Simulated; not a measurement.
# Grüneisen parameters and expansion of TaC (Fm-3m), part 2 of 3

Wanted: mode Grüneisen parameters of TaC and a free-energy fit over volumes.

DFT PBEsol, scalar-relativistic, plane waves, PAW.

So far. Step 2 (Probe on a coarse mesh): The start is under -1.4 GPa at this level and looks like a metal on this mesh. Step 4 (Relaxing to small residual forces and stress): The residual pressure is 3.7e-4 GPa, small enough for phonons.

The database entry behind the starting cell differs from later determinations by our own check (0.1 to 0.3 % short, probably kX units), so it need not match the best structure at ambient conditions.

## 5. Lattice dynamics at this volume, V/V0 1

The same q-mesh and k-mesh are kept at every volume, so that much of their error can cancel in the differences.

Contents of input.yaml:

```yaml
crystal:
  lattice:
    - [0.0, 2.2198013274, 2.2198013274]
    - [2.2198013274, 0.0, 2.2198013274]
    - [2.2198013274, 2.2198013274, 0.0]
  atoms:
    - { symbol: Ta, position: [0.0, 0.0, 0.0] }
    - { symbol: C, position: [0.5, 0.5, 0.5] }
kpoints:
  mp_grid: { grid: [16, 16, 16] }
hamiltonian:
  xc: pbesol
scf:
  occupations: { method: methfessel_paxton, width: 0.15 }
output:
  eigenvalues: true
phonons:
  method: dfpt
  qmesh: [4, 4, 4]
  temperatures: { t_max: 1000, t_step: 50 }
  qpath:
    path:
      - [[0.0, 0.0, 0.0], [0.5, 0.0, 0.5], [0.625, 0.25, 0.625]]
      - [[0.375, 0.375, 0.75], [0.0, 0.0, 0.0], [0.5, 0.5, 0.5], [0.5, 0.25, 0.75], [0.5, 0.0, 0.5]]
    npoints: 10
```

On the command line:

```sh
$ dft run input.yaml --threads 4 --pin off --max-ram 8192MiB --backend cpu --events-out ev --progress --plain --runs-dir out
```

Numbers of over 12 decimals in the logs are rounded to 6 here.

Log:

```text
[...]
Crystal: 2 atoms, lattice volume = 21.876 Å³
Basis set: ecut = 420 eV, 411 PW (Γ), exchange–correlation on 48×48×48 points (8 copies of the dense FFT grid, shifted against one another)
Bands: 13, of which v1, the nominal top of the filled ones, is band 9 counted from 1 (8 counted from 0)
Symmetry: 48 space group operations
k-points: 145 of 4096
[...]
SCF iter   1: F=—  HF=-10054.552825 eV  |F-HF|=—  |Δ(HF+E_count)|=         —  Δρ=8.66e-3  dr2=1.95e-2  ethr=1.77e-3  ⟨swp⟩=5.2  Hψ=22202  notcnv=0  defer=86
automatic band count: the SCF goes on with 17 bands, as 13 were too few: they end inside the smearing window of the response
[...]
SCF iter   2: F=—  HF=-10054.550301 eV  |F-HF|=—  |Δ(HF+E_count)|=   2.52e-3  S|Δr|=    0.00e0  Δρ=6.05e-3  dr2=1.00e-2  ethr=1.15e-4  ⟨swp⟩=1.0  Hψ=3625  notcnv=0  defer=86
[...]
SCF iter   7: F=-10054.547846 eV  HF=-10054.547846 eV  |F-HF|=3.64e-12  |Δ(HF+E_count)|=  9.64e-11  S|Δr|=    0.00e0  Δρ=9.99e-8  dr2=9.83e-13  ethr=1.00e-12  ⟨swp⟩=8.2  Hψ=12684  notcnv=0
SCF 1 converged in 7 iterations: F = -10054.547846 eV  dr2 = 9.83e-13
[...]
phonons: the bands overlap, so this run is a metal and interpolates without the dipole-dipole term. If the crystal is really an insulator or semiconductor, its LO-TO splitting is missing
NSCF: frozen V_eff on 145 k-points
[...]
DFPT response loops at q = (0, 0, 0) (fractional): preconditioner auto → Kerker (q_TF=auto, 2.616 Å⁻¹) (partly filled bands, converged f_vac=0.000); β = 1.00, the filter's whole step (`scf.mixing.beta` (0.50) is not read by the response loops under this deck's `scf.mixing.preconditioner`; to damp them name `kerker` or `kerker_dos`, under which they read `scf.mixing.beta`, and type it under 1.00, their step now; both keys bind the ground state too); Broyden in place of MSR1
[...]
SCF converged after 7 iterations
[...]
Free energy (F): -10054.547846 eV
[...]
Internal energy: -10054.549077 eV  (E = F + TS)
E sigma→0 (E₀):  -10054.548154 eV
Entropy (-TS):   0.001231 eV (0.616 meV/atom)
Fermi energy:    20.046359 eV
[...]
--- Band table (eV; the first three rows and the last of 145) ---
  k-point 0: bands = [... 5 lower, 18.7152, 18.7152, 18.7152, 19.6341, 19.6341, 19.6341, 20.7485, 20.7485, ... 4 higher]
  k-point 1: bands = [... 5 lower, 18.1247, 18.4758, 18.4758, 19.2384, 19.2384, 19.9876, 21.6052, 21.6052, ... 4 higher]
  k-point 2: bands = [... 5 lower, 17.0939, 17.6091, 17.6091, 19.3973, 19.3973, 20.4035, 22.9686, 22.9686, ... 4 higher]
  k-point 144: bands = [... 5 lower, 14.7583, 15.0638, 15.0638, 21.7275, 21.7275, 24.2756, 25.1318, 26.6266, ... 4 higher]
--- Phonons (Γ-DFPT): 2 representative perturbations + reference (Σ response iterations 6) ---
  ASR residual: 3.844e-5 → 0.000e0 eV/Å²; symmetrization residual: 1.884e-7 eV/Å²
  ASR residual per site (eV/Å²): 3.84e-5 1.40e-5
  Γ frequencies (cm⁻¹): 0.00 0.00 0.00 565.36 565.36 565.36
--- Phonons (arbitrary-q DFPT): 8 irreducible q on the 4×4×4 mesh ---
  q = [0.0000, 0.0000, 0.0000] (star 1, of the zone-centre solve; hermiticity 2.85e-8, symmetrization 3.67e-13): -0.00 -0.00 0.00 565.36 565.36 565.36
  q = [0.0000, 0.0000, 0.2500] (star 8, 2 solved perturbations on 2176 of 4096 k-point pairs; hermiticity 5.27e-8, symmetrization 7.10e-14): 108.74 108.74 168.28 602.55 602.55 650.55
[...]
q = [0.0000, 0.2500, 0.2500] (star 6, 4 solved perturbations in 3616 linear systems a pass and spin channel, the states on 1160 of 4096 k-point pairs; hermiticity 5.76e-9, symmetrization 1.90e-14): 117.78 117.78 154.40 578.83 578.83 668.87
[...]
sum rule: each row above includes the acoustic sum rule's correction from the zone centre's row sums; it moved no ω² by more than (0.56 cm⁻¹)²
  mesh force constants: q→R imaginary residual 3.55e-18; ASR residual 3.844e-5 → 0.000e0 eV/Å²; symmetrization residual 1.421e-14 eV/Å²
  interpolated dispersion: 62 rows × 6 modes
  density of states and harmonic sums: on the 24×24×24 q-mesh, interpolated from the force constants of a 4×4×4 supercell (no non-analytic term)
  largest difference from the sums on the solved wave vectors: F 1.00e-2 eV, S 1.41e-5 and C_V 4.02e-6 eV/K
  zero-point energy: 0.142533 eV/cell   skipped modes (ω ≤ 0): 3   left out of the sums: 3.62e-5 of the cell's modes: C_V's classical limit lies that fraction below 3 k_B per atom; for a crystal, a wire or a layer, F and S can be off by more, and a phonons.interpolated_qmesh denser along its periods is the remedy for the sampling
```

Wall time 3.9 min (4 threads of Arm Neoverse V1, shared host); peak memory 3.1 GiB; 15 min of CPU time.

This step gave:

* Γ frequencies: 0, 0, 0, 565.4, 565.4, 565.4 cm⁻¹ (negative: imaginary)
* lowest frequency on the path: 0 cm⁻¹
* zero-point energy: 0.1425 eV/cell
* point group: m-3m
* highest frequency: 697 cm⁻¹
* Debye temperature from the second moment: 843 K

No LO-TO term. Phonon branches along the path, in cm⁻¹:

```tsv
point	branch 1	branch 2	branch 3	branch 4	branch 5	branch 6
Γ	0	0	0	565	565	565
halfway	118	118	154	579	579	669
X	154	154	177	601	601	637
halfway	152	162	175	609	611	627
U	141	168	168	604	624	636
jump to K	141	168	168	604	624	636
halfway	107	130	158	580	620	669
Γ	0	0	0	565	565	565
halfway	109	109	168	603	603	651
L	99	99	152	638	638	697
halfway	122	139	166	620	625	663
W	140	167	167	606	606	641
halfway	151	165	172	608	619	622
X	154	154	177	601	601	637
```

The phonon branches as a text plot (rows in cm⁻¹):

```
    682 |      **            ****            *********
    653 |    **  ****      **    *          *         ******
    624 |   *        ************ **       * ************   *****
    595 |  *    ******** ******* ****    ****            ********
    566 |*******                **********
    537 |
    508 |
    479 |
    450 |
    421 |
    392 |
    363 |
    334 |
    305 |
    276 |
    247 |
    218 |
    189 |           ****                                       **
    160 |    *********************         **********************
    131 |   *  **        ***   ** **      *         ********
    102 |  * **             *********    * ***********
     73 |   *                       *     *
     44 | **                         *  **
     15 |**                           **
         Γ           X  U|K            Γ         L        W     X
```

Tetrahedra on 24 24 24, mean over bins of 10 cm⁻¹. Table of phonon density of states by wavenumber; read off at these points:

```tsv
wavenumber (cm⁻¹)	phonon density of states (1/cm⁻¹/cell)
5	0
25	1.2e-4
55	7.8e-4
75	0.00182
105	0.0227
125	0.0310
145	0.0321
165	0.0758
175	0.0178
195	0
215	0
245	0
265	0
295	0
315	0
335	0
365	0
385	0
405	0
435	0
455	0
485	0
505	0
525	0
555	0
575	0.00932
595	0.0268
605	0.0420
625	0.0420
645	0.0157
665	0.0247
675	0.0169
695	0.00126
```

Harmonic. Thermo, by row:

```tsv
T (K)	F_vib (meV/atom)	S (J/mol-atom/K)	C_V (J/mol-atom/K)
0	71.27	0	0
50	71.11	1.332	3.847
100	69.27	5.861	9.048
150	65.11	10.08	11.83
200	58.9	13.83	14.32
250	50.84	17.26	16.47
300	41.06	20.42	18.19
350	29.71	23.33	19.51
400	16.92	26	20.52
450	2.8	28.47	21.29
500	-12.55	30.74	21.88
550	-29.03	32.85	22.35
600	-46.57	34.81	22.72
650	-65.09	36.64	23.02
700	-84.53	38.36	23.27
750	-104.8	39.97	23.47
800	-125.9	41.49	23.64
850	-147.8	42.93	23.78
900	-170.4	44.29	23.9
950	-193.7	45.59	24
1000	-217.7	46.82	24.09
```

Phonopy on the run's constants, 21x21x21 mesh, Gaussian sigma 5.3 cm⁻¹. The modes by wavenumber; read off at these points; values in 1/cm⁻¹/cell:

```tsv
wavenumber (cm⁻¹)	C	Ta
0.0	0	2.0e-5
25.0	1.0e-5	1.8e-4
50.0	4.0e-5	7.1e-4
75.0	9.3e-5	0.00173
100.0	2.1e-4	0.0122
125.0	3.0e-4	0.0308
150.0	3.9e-4	0.0369
166.3	5.6e-4	0.0619
175.0	2.2e-4	0.0244
200.0	0	0
225.0	0	0
250.0	0	0
275.0	0	0
300.0	0	0
325.0	0	0
350.0	0	0
375.0	0	0
400.0	0	0
425.0	0	0
450.0	0	0
475.0	0	0
500.0	0	0
525.0	0	0
550.0	7.2e-6	0
575.0	0.00936	4.5e-4
600.0	0.0331	6.0e-4
625.0	0.0421	2.5e-4
650.0	0.0165	5.7e-5
667.2	0.0227	3.0e-5
675.0	0.0172	2.3e-5
700.0	5.6e-4	0
725.0	0	0
```

No LO-TO term. Modes at Γ, with each element's share of the kinetic energy:

```tsv
mode	frequency (cm⁻¹)	symmetry	Ta %	C %
1	0.0	T1u	94	6
2	0.0	T1u	94	6
3	0.0	T1u	94	6
4	565.4	T1u	6	94
5	565.4	T1u	6	94
6	565.4	T1u	6	94
```

Displacements in mode 5 (565.4 cm⁻¹), the largest set to 1:
```
Ta1  0.00  0.01 -0.07
C2   0.00 -0.13  1.00
```

No mode is imaginary beyond numerical noise at the solved wavevectors.

## 6. Single point at a scaled cell, V/V0 1.015

Symmetry fixes every atom, so a single point at the scaled cell gives the energy and pressure of this member.

input.yaml, the sections that differ from step 5:

```yaml
crystal:
  lattice:
    - [0.0, 2.2308452968, 2.2308452968]
    - [2.2308452968, 0.0, 2.2308452968]
    - [2.2308452968, 2.2308452968, 0.0]
  atoms:
    - { symbol: Ta, position: [0.0, 0.0, 0.0] }
    - { symbol: C, position: [0.5, 0.5, 0.5] }
output:
  forces: true
  stress: true
  eigenvalues: true
# kpoints, hamiltonian, scf: as in step 5
# phonons: removed
```

Log:

```text
[...]
Crystal: 2 atoms, lattice volume = 22.204 Å³
Basis set: ecut = 420 eV, 411 PW (Γ), exchange–correlation on 48×48×48 points (8 copies of the dense FFT grid, shifted against one another)
Bands: 13, of which v1, the nominal top of the filled ones, is band 9 counted from 1 (8 counted from 0)
Symmetry: 48 space group operations
[...]
k-points: 145 of 4096
[...]
SCF iter   1: F=—  HF=-10054.547198 eV  |F-HF|=—  |Δ(HF+E_count)|=         —  Δρ=8.37e-3  dr2=1.85e-2  ethr=1.77e-3  ⟨swp⟩=5.2  Hψ=9599  notcnv=0
[...]
SCF iter   5: F=-10054.542701 eV  HF=-10054.542701 eV  |F-HF|=3.33e-8  |Δ(HF+E_count)|=   6.17e-7  S|Δr|=    0.00e0  Δρ=1.68e-5  dr2=4.54e-8  ethr=5.88e-10  ⟨swp⟩=5.1  Hψ=8741  notcnv=0
SCF 1 converged in 5 iterations: F = -10054.542701 eV  dr2 = 4.54e-8
[...]
SCF converged after 5 iterations
[...]
Free energy (F): -10054.542701 eV
[...]
Internal energy: -10054.543982 eV  (E = F + TS)
E sigma→0 (E₀):  -10054.543022 eV
Entropy (-TS):   0.001281 eV (0.640 meV/atom)
Fermi energy:    19.726546 eV
[...]
--- Stress (GPa, compression-positive) ---
       -4.974807       0.000000      -0.000000
        0.000000      -4.974807       0.000000
        0.000000       0.000000      -4.974807
  P = ⅓ Tr σ = -4.9748 GPa (-49.748 kbar)
--- Band table (eV; the first three rows and the last of 145) ---
  k-point 0: bands = [... 5 lower, 18.4204, 18.4204, 18.4204, 19.3207, 19.3207, 19.3207, 20.4091, 20.4091]
  k-point 1: bands = [... 5 lower, 17.8348, 18.1809, 18.1809, 18.9316, 18.9316, 19.6683, 21.2547, 21.2547]
  k-point 2: bands = [... 5 lower, 16.8120, 17.3240, 17.3240, 19.0894, 19.0894, 20.0752, 22.5968, 22.5968]
  k-point 144: bands = [... 5 lower, 14.4993, 14.7833, 14.7833, 21.3769, 21.3769, 23.8576, 24.6866, 26.1382]
```

Run time: 0.85 s. Hardware: 4 threads; peak memory 0.33 GiB.

This step gave:

```
pressure        : -4.975 GPa
volume per atom : 11.10 Å³
```

The run ends at a pressure of -4.97 GPa.

## 7. Lattice dynamics at this volume, V/V0 1.015

Phonons at this volume give one point of F(V, T); meshes stay fixed along the series.

input.yaml, the sections that differ from step 6:

```yaml
output:
  eigenvalues: true
phonons:
  method: dfpt
  qmesh: [4, 4, 4]
  temperatures: { t_max: 1000, t_step: 50 }
  qpath:
    path:
      - [[0.0, 0.0, 0.0], [0.5, 0.0, 0.5], [0.625, 0.25, 0.625]]
      - [[0.375, 0.375, 0.75], [0.0, 0.0, 0.0], [0.5, 0.5, 0.5], [0.5, 0.25, 0.75], [0.5, 0.0, 0.5]]
    npoints: 10
# crystal, kpoints, hamiltonian, scf: as in step 6
```

Log:

```text
[...]
Crystal: 2 atoms, lattice volume = 22.204 Å³
Basis set: ecut = 420 eV, 411 PW (Γ), exchange–correlation on 48×48×48 points (8 copies of the dense FFT grid, shifted against one another)
Bands: 13, of which v1, the nominal top of the filled ones, is band 9 counted from 1 (8 counted from 0)
Symmetry: 48 space group operations
k-points: 145 of 4096
[...]
k-point 144: bands = [... 5 lower, 14.4994, 14.7833, 14.7833, 21.3770, 21.3770, 23.8576, 24.6867, 26.1382, ... 4 higher]
[...]
ASR residual: 5.925e-5 → 0.000e0 eV/Å²; symmetrization residual: 2.637e-7 eV/Å²
  ASR residual per site (eV/Å²): 5.92e-5 1.53e-5
  Γ frequencies (cm⁻¹): 0.00 0.00 0.00 549.04 549.04 549.04
--- Phonons (arbitrary-q DFPT): 8 irreducible q on the 4×4×4 mesh ---
[...]
interpolated dispersion: 62 rows × 6 modes
[...]
[key lines of the parts left out:]
SCF converged after 7 iterations
Free energy (F): -10054.542701 eV
Fermi energy:    19.726572 eV
```

The job ended after 4 min (4 threads; peak memory 3.2 GiB; 15 min of CPU time).

No LO-TO term. The phonon branches at the labelled points (cm⁻¹):

```tsv
point	branch 1	branch 2	branch 3	branch 4	branch 5	branch 6
Γ	0	0	0	549	549	549
halfway	116	116	149	563	563	654
X	151	151	173	586	586	623
halfway	149	159	170	594	596	612
U	136	164	164	590	610	622
jump to K	136	164	164	590	610	622
halfway	102	128	153	564	605	655
Γ	0	0	0	549	549	549
halfway	105	105	164	587	587	636
L	93	93	146	623	623	683
halfway	116	134	161	605	611	650
W	134	163	163	591	591	627
halfway	147	161	168	593	605	607
X	151	151	173	586	586	623
```

The phonon branches as a text plot (rows in cm⁻¹):

```
    669 |       *            ****             ********
    640 |    *** ****      **    *          **        ******
    612 |   *        ************ **       * ************   *****
    583 |  *    ******** ****    ****    ****           *********
    555 |*******             **************
    526 |
    498 |
    470 |
    441 |
    413 |
    384 |
    356 |
    327 |
    299 |
    270 |
    242 |
    213 |
    185 |           ***                                        **
    157 |      *******************         **********************
    128 |   *****        ***   ** **      *          ********
    100 |  * **             *********    * ***********
     71 |   *                       *     *
     43 | **                         *  **
     14 |*                            **
         Γ           X  U|K            Γ         L        W     X
```

No mode is imaginary beyond numerical noise at the solved wavevectors. The highest zone-centre mode (no LO–TO term) moved by -2.9 % for a volume change of +1.5 %.

## 8. A cell at another volume, V/V0 0.985

Symmetry fixes every atom, so a single point at the scaled cell gives the energy and pressure of this member.

The cell differs from the one that the last finished run ended in (a 3.155 → 3.123 Å, b 3.155 → 3.123 Å, c 3.155 → 3.123 Å).

input.yaml, the sections that differ from step 7:

```yaml
crystal:
  lattice:
    - [0.0, 2.2086463585, 2.2086463585]
    - [2.2086463585, 0.0, 2.2086463585]
    - [2.2086463585, 2.2086463585, 0.0]
  atoms:
    - { symbol: Ta, position: [0.0, 0.0, 0.0] }
    - { symbol: C, position: [0.5, 0.5, 0.5] }
output:
  forces: true
  stress: true
  eigenvalues: true
# kpoints, hamiltonian, scf: as in step 7
# phonons: removed
```

Log:

```text
[...]
Crystal: 2 atoms, lattice volume = 21.548 Å³
Basis set: ecut = 420 eV, 411 PW (Γ), exchange–correlation on 48×48×48 points (8 copies of the dense FFT grid, shifted against one another)
Bands: 13, of which v1, the nominal top of the filled ones, is band 9 counted from 1 (8 counted from 0)
Symmetry: 48 space group operations
[...]
k-points: 145 of 4096
[...]
--- Band table (eV; the first three rows and the last of 145) ---
  k-point 0: bands = [... 5 lower, 19.0175, 19.0175, 19.0175, 19.9560, 19.9560, 19.9560, 21.0968, 21.0968]
  k-point 1: bands = [... 5 lower, 18.4227, 18.7784, 18.7784, 19.5532, 19.5532, 20.3156, 21.9652, 21.9652]
  k-point 2: bands = [... 5 lower, 17.3834, 17.9014, 17.9014, 19.7132, 19.7132, 20.7406, 23.3502, 23.3502]
  k-point 144: bands = [... 5 lower, 15.0240, 15.3529, 15.3529, 22.0870, 22.0870, 24.7053, 25.5894, 27.1291]
[key lines of the parts left out:]
SCF converged after 5 iterations
Free energy (F): -10054.542412 eV
Fermi energy:    20.374623 eV
P = ⅓ Tr σ = 5.3740 GPa (53.740 kbar)
```

The job ended after 0.85 s (4 threads; peak memory 0.33 GiB).

The run ends at a pressure of 5.37 GPa.

## 9. Lattice dynamics at this volume, V/V0 0.985

The same q-mesh and k-mesh are kept at every volume, so that much of their error can cancel in the differences.

input.yaml, the sections that differ from step 8:

```yaml
output:
  eigenvalues: true
phonons:
  method: dfpt
  qmesh: [4, 4, 4]
  temperatures: { t_max: 1000, t_step: 50 }
  qpath:
    path:
      - [[0.0, 0.0, 0.0], [0.5, 0.0, 0.5], [0.625, 0.25, 0.625]]
      - [[0.375, 0.375, 0.75], [0.0, 0.0, 0.0], [0.5, 0.5, 0.5], [0.5, 0.25, 0.75], [0.5, 0.0, 0.5]]
    npoints: 10
# crystal, kpoints, hamiltonian, scf: as in step 8
```

Log:

```text
[...]
Crystal: 2 atoms, lattice volume = 21.548 Å³
Basis set: ecut = 420 eV, 411 PW (Γ), exchange–correlation on 48×48×48 points (8 copies of the dense FFT grid, shifted against one another)
Bands: 13, of which v1, the nominal top of the filled ones, is band 9 counted from 1 (8 counted from 0)
Symmetry: 48 space group operations
k-points: 145 of 4096
[...]
k-point 144: bands = [... 5 lower, 15.0241, 15.3529, 15.3529, 22.0871, 22.0871, 24.7053, 25.5895, 27.1291, ... 4 higher]
[...]
ASR residual: 9.807e-5 → 0.000e0 eV/Å²; symmetrization residual: 1.791e-7 eV/Å²
  ASR residual per site (eV/Å²): 9.81e-5 1.07e-5
  Γ frequencies (cm⁻¹): 0.00 0.00 0.00 581.92 581.92 581.92
--- Phonons (arbitrary-q DFPT): 8 irreducible q on the 4×4×4 mesh ---
[...]
interpolated dispersion: 62 rows × 6 modes
[...]
[key lines of the parts left out:]
SCF converged after 7 iterations
Free energy (F): -10054.542412 eV
Fermi energy:    20.374664 eV
```

Elapsed: 3.9 min, on 4 threads; peak memory 3.1 GiB.

No mode is imaginary beyond numerical noise at the solved wavevectors. The highest zone-centre mode (no LO–TO term) moved by +2.9 % for a volume change of -1.5 %.

## 10. A cell at another volume, V/V0 1.03

Symmetry fixes every atom, so a single point at the scaled cell gives the energy and pressure of this member.

The cell differs from the one that the last finished run ended in (a 3.123 → 3.170 Å, b 3.123 → 3.170 Å, c 3.123 → 3.170 Å).

input.yaml, the sections that differ from step 9:

```yaml
crystal:
  lattice:
    - [0.0, 2.2417809878, 2.2417809878]
    - [2.2417809878, 0.0, 2.2417809878]
    - [2.2417809878, 2.2417809878, 0.0]
  atoms:
    - { symbol: Ta, position: [0.0, 0.0, 0.0] }
    - { symbol: C, position: [0.5, 0.5, 0.5] }
output:
  forces: true
  stress: true
  eigenvalues: true
  write_density: true
  write_potential: true
  elf: true
  volumetric_format: npy
# kpoints, hamiltonian, scf: as in step 9
# phonons: removed
```

Log:

```text
[...]
Crystal: 2 atoms, lattice volume = 22.533 Å³
Basis set: ecut = 420 eV, 459 PW (Γ), exchange–correlation on 48×48×48 points (8 copies of the dense FFT grid, shifted against one another)
Bands: 13, of which v1, the nominal top of the filled ones, is band 9 counted from 1 (8 counted from 0)
Symmetry: 48 space group operations
[...]
k-points: 145 of 4096
[...]
--- Band table (eV; the first three rows and the last of 145) ---
  k-point 0: bands = [... 5 lower, 18.1327, 18.1327, 18.1327, 19.0133, 19.0133, 19.0133, 20.0785, 20.0785]
  k-point 1: bands = [... 5 lower, 17.5523, 17.8934, 17.8934, 18.6325, 18.6325, 19.3573, 20.9131, 20.9131]
  k-point 2: bands = [... 5 lower, 16.5374, 17.0462, 17.0462, 18.7890, 18.7890, 19.7551, 22.2346, 22.2346]
  k-point 144: bands = [... 5 lower, 14.2476, 14.5115, 14.5115, 21.0358, 21.0358, 23.4509, 24.2541, 25.6636]
[key lines of the parts left out:]
SCF converged after 5 iterations
Free energy (F): -10054.527744 eV
Fermi energy:    19.414948 eV
P = ⅓ Tr σ = -9.5777 GPa (-95.777 kbar)
```

Elapsed: 1.1 s, on 4 threads; peak memory 0.33 GiB; 3.6 s of CPU time.

The run ends at a pressure of -9.58 GPa.

(Continued in part 3 of 3.)

[Logs are printed without paths, hosts, clocks, repeated set-up lines and the standing remarks that a program may print on its own settings, such as how far it seeks lower states.]

[Hosts, paths, dates, database ids (printed as entryN), source tags and the programs' standing remarks are cut or masked in the printed files.]

[A step with changed settings may run another functional than the one named; its input shows which.]

[Of the runs on displaced cells, only some may be shown.]
